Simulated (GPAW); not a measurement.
# BaTiO3: what the settings do to the optical spectrum

Aim: to see which settings the spectrum of BaTiO3 depends on, and what each costs. The cell comes from an older database entry, whose edges can differ from later determinations, mostly by under a per cent.

Calculated with GPAW 26.7.0; DFT, PBE, plane-wave PAW (GPAW data sets), scalar-relativistic, RPA, optical limit.

This is a report of a sequence of runs, with most program output left out.

The database entry behind the starting cell differs from later determinations by our own check (c/a about 0.6 % short), so it need not match the best structure at ambient conditions.

**1. Set-up**

It takes space group P4mm (No. 99, tetragonal). Conventional cell: a = 4.000 Å, b = 4.000 Å, c = 4.018 Å, α = 90.00°, β = 90.00°, γ = 90.00°. Ba has 12 O at 2.79 to 2.88 Å nearest. Ti has 6 O at 1.89 to 2.13 Å nearest. Nearest to O lie 2 Ti at 2.00 Å and 4 Ba at 2.79 to 2.88 Å. O has 2 Ti at 1.89 to 2.13 Å and 4 Ba at 2.83 Å nearest. Farther neighbours and most contacts between anions are not listed.

As a file:

```cif
data_structure
_symmetry_space_group_name_H-M 'P 1'
_symmetry_Int_Tables_number 1
_cell_length_a 3.9998
_cell_length_b 3.9998
_cell_length_c 4.0180
_cell_angle_alpha 90.000
_cell_angle_beta 90.000
_cell_angle_gamma 90.000
_cell_volume 64.28
loop_
_atom_site_label
_atom_site_type_symbol
_atom_site_fract_x
_atom_site_fract_y
_atom_site_fract_z
_atom_site_occupancy
Ba1 Ba 0.00000 0.00000 0.00000 1
Ti2 Ti 0.50000 0.50000 0.49000 1
O3 O 0.00000 0.50000 0.51700 1
O4 O 0.50000 0.00000 0.51700 1
O5 O 0.50000 0.50000 0.01900 1
```

**2. Bands for the response**

At the fixed density, many empty bands are solved on the mesh of the response, since the spectrum sums over them.

This step: DFT, PBE, plane-wave PAW (GPAW data sets), scalar-relativistic, bands at fixed density (GPAW 26.7.0).

The input, nscf.py:

```python
from ase.dft.bandgap import bandgap
from gpaw import GPAW, FermiDirac

calc = GPAW('gs.gpw').fixed_density(kpts={'size': (8, 8, 8), 'gamma': True}, nbands=62, convergence={'bands': 56},
                                    occupations=FermiDirac(0.001), txt='nscf.txt')
print('gap (eV)', bandgap(calc, output=None)[0])
print('direct gap (eV)', bandgap(calc, direct=True, output=None)[0])
print('top band over the Fermi level (eV)', min(calc.get_eigenvalues(kpt=k)[55] for k in range(len(calc.get_ibz_k_points()))) - calc.get_fermi_level())
calc.write('full.gpw', mode='all')
```

Started as:

```
$ OMP_NUM_THREADS=1 python nscf.py
```

Wall time 3 min (1 thread of Arm Neoverse V2, shared host); peak memory 0.35 GiB.

Numbers from this step:

```
gap on the k-mesh      : 1.810 eV
direct gap on the mesh : 2.083 eV
```

**3. Dielectric function, RPA**

Transitions between filled and empty bands, summed over the zone, give the optical response, so mesh, band count and broadening shape it.

The induced potential is part of this response.

This step: DFT, PBE, plane-wave PAW (GPAW data sets), scalar-relativistic, RPA, optical limit (GPAW 26.7.0).

The input, df.py:

```python
from gpaw.response.df import DielectricFunction

df = DielectricFunction('full.gpw', frequencies={'type': 'nonlinear', 'domega0': 0.03, 'omega2': 8},
                        ecut=70,
                        eta=0.12,
                        nbands=56,
                        txt='df.txt')
for direction in ['x', 'z']:
    df.get_dielectric_function(xc='RPA', direction=direction, filename=f'df_{direction}.csv')
```

Started as:

```
$ OMP_NUM_THREADS=1 python df.py
```

Run time: 31 s. Hardware: 1 thread; peak memory 0.46 GiB.

Read-outs, printed or worked out from the files:

* electronic dielectric constant ε∞, mean over x, y and z (by symmetry where fewer were run): 5.815
* main peak of Im epsilon, first axis: 4.087 eV

Values under the direct gap are tails of Lorentzian lines. Im ε against photon energy; read off at these points:

| photon energy (eV) | E ∥ x | E ∥ z |
| --- | --- | --- |
| 0.00 | 0 | 0 |
| 0.50 | 0.0264 | 0.0193 |
| 1.00 | 0.0606 | 0.0427 |
| 1.50 | 0.122 | 0.0783 |
| 2.00 | 0.401 | 0.157 |
| 2.50 | 1.41 | 0.586 |
| 3.00 | 3.30 | 1.84 |
| 3.50 | 5.29 | 4.15 |
| 4.00 | 7.16 | 6.20 |
| 4.07 | 7.53 | 6.46 |
| 4.50 | 5.74 | 5.81 |
| 5.00 | 3.80 | 4.07 |
| 5.50 | 2.71 | 3.20 |
| 6.00 | 3.13 | 2.94 |
| 6.50 | 2.91 | 3.28 |
| 7.00 | 4.26 | 4.59 |
| 7.21 | 4.81 | 5.29 |
| 7.50 | 4.07 | 4.61 |
| 8.00 | 3.48 | 3.57 |
| 8.50 | 4.51 | 4.76 |
| 9.00 | 4.56 | 4.94 |
| 9.50 | 3.66 | 3.83 |
| 10.00 | 3.71 | 3.72 |
| 10.50 | 4.02 | 3.83 |
| 11.00 | 2.58 | 2.58 |
| 11.50 | 2.33 | 2.29 |
| 12.00 | 1.77 | 1.85 |
| 12.50 | 1.29 | 1.29 |
| 13.00 | 0.864 | 0.872 |
| 13.50 | 0.710 | 0.745 |

**4. ALDA kernel with scissors of 2 eV**

ALDA on top of RPA lets exchange and correlation respond too.

This step: DFT, PBE, plane-wave PAW (GPAW data sets), scalar-relativistic, linear-response TDDFT with the ALDA kernel, optical limit (GPAW 26.7.0).

df.py, as its differences from that of step 3:

```diff
@@ -6,4 +6,5 @@
                         nbands=56,
+                        eshift=2,
                         txt='df.txt')
 for direction in ['x', 'z']:
-    df.get_dielectric_function(xc='RPA', direction=direction, filename=f'df_{direction}.csv')
+    df.get_dielectric_function(xc='ALDA', direction=direction, filename=f'df_{direction}.csv')
```

Started as:

```
$ OMP_NUM_THREADS=1 python df.py
```

Wall time 41 s (1 thread); peak memory 1.2 GiB.

This step gave:

```
electronic dielectric constant ε∞, mean over x, y and z (by symmetry where fewer were run) : 4.715
main peak of Im epsilon, first axis                                                        : 6.085 eV
```

The runs together, line E ∥ x. Im ε, E ∥ x against photon energy; read off at these points:

```csv
photon energy (eV),base run,ALDA kernel with scissors of 2 eV
0.00,0,0
0.50,0.0264,0.00772
1.00,0.0606,0.0161
1.50,0.122,0.0259
2.00,0.401,0.0386
2.50,1.41,0.0564
3.00,3.30,0.0852
3.50,5.29,0.144
4.00,7.16,0.427
4.07,7.53,0.557
4.50,5.74,1.47
5.00,3.80,3.39
5.50,2.71,5.43
6.00,3.13,7.40
6.07,3.07,7.76
6.50,2.91,5.82
7.00,4.26,3.85
7.21,4.81,3.43
7.50,4.07,2.73
8.00,3.48,3.16
8.50,4.51,2.97
9.00,4.56,4.35
9.22,4.21,4.89
9.50,3.66,4.14
10.00,3.71,3.58
10.50,4.02,4.63
11.00,2.58,4.60
11.50,2.33,3.68
12.00,1.77,3.75
12.50,1.29,4.01
13.00,0.864,2.56
13.50,0.710,2.26
```

ε∞ goes from 5.81 to 4.71 and the main peak goes from 4.09 to 6.08 eV, at about the same cost with the bands' step included (this step alone took 41 s, against 31 s). Kernel and scissors change together here, so their effects are mixed.

**5. Outcome**

```
electronic dielectric constant ε∞, mean over x, y and z (by symmetry where fewer were run) (RPA) : 5.81
main peak of Im epsilon, first axis                                                              : 4.09 eV
```

**Reading.** ε∞ moves in “ALDA kernel with scissors of 2 eV” (-19 %). On the mesh the gap is 1.81 eV and the least direct gap 2.08 eV, so on this mesh the band edges lie at different points. In the base spectrum excitons and phonon-assisted transitions are missing; PBE gaps are as a rule too small, which pulls the onset down and ε∞ up. Spin-orbit coupling is left out although heavy atoms are present. The sum runs over mesh points, so small or evenly spaced maxima can still be ripples of the mesh. In this version of GPAW the matrix elements of the optical limit are incomplete, which can lower ε − 1 by up to a tenth where first-row anions or d states rule, and shift it by more in d metals.

[Machine, clock and banner lines and Python warnings are left out of the logs.]

[Logs are printed without paths, hosts, clocks, repeated set-up lines and the standing remarks that a program may print on its own settings, such as how far it seeks lower states.]

[Hosts, paths, dates, database ids (printed as entryN), source tags and the programs' standing remarks are cut or masked in the printed files.]
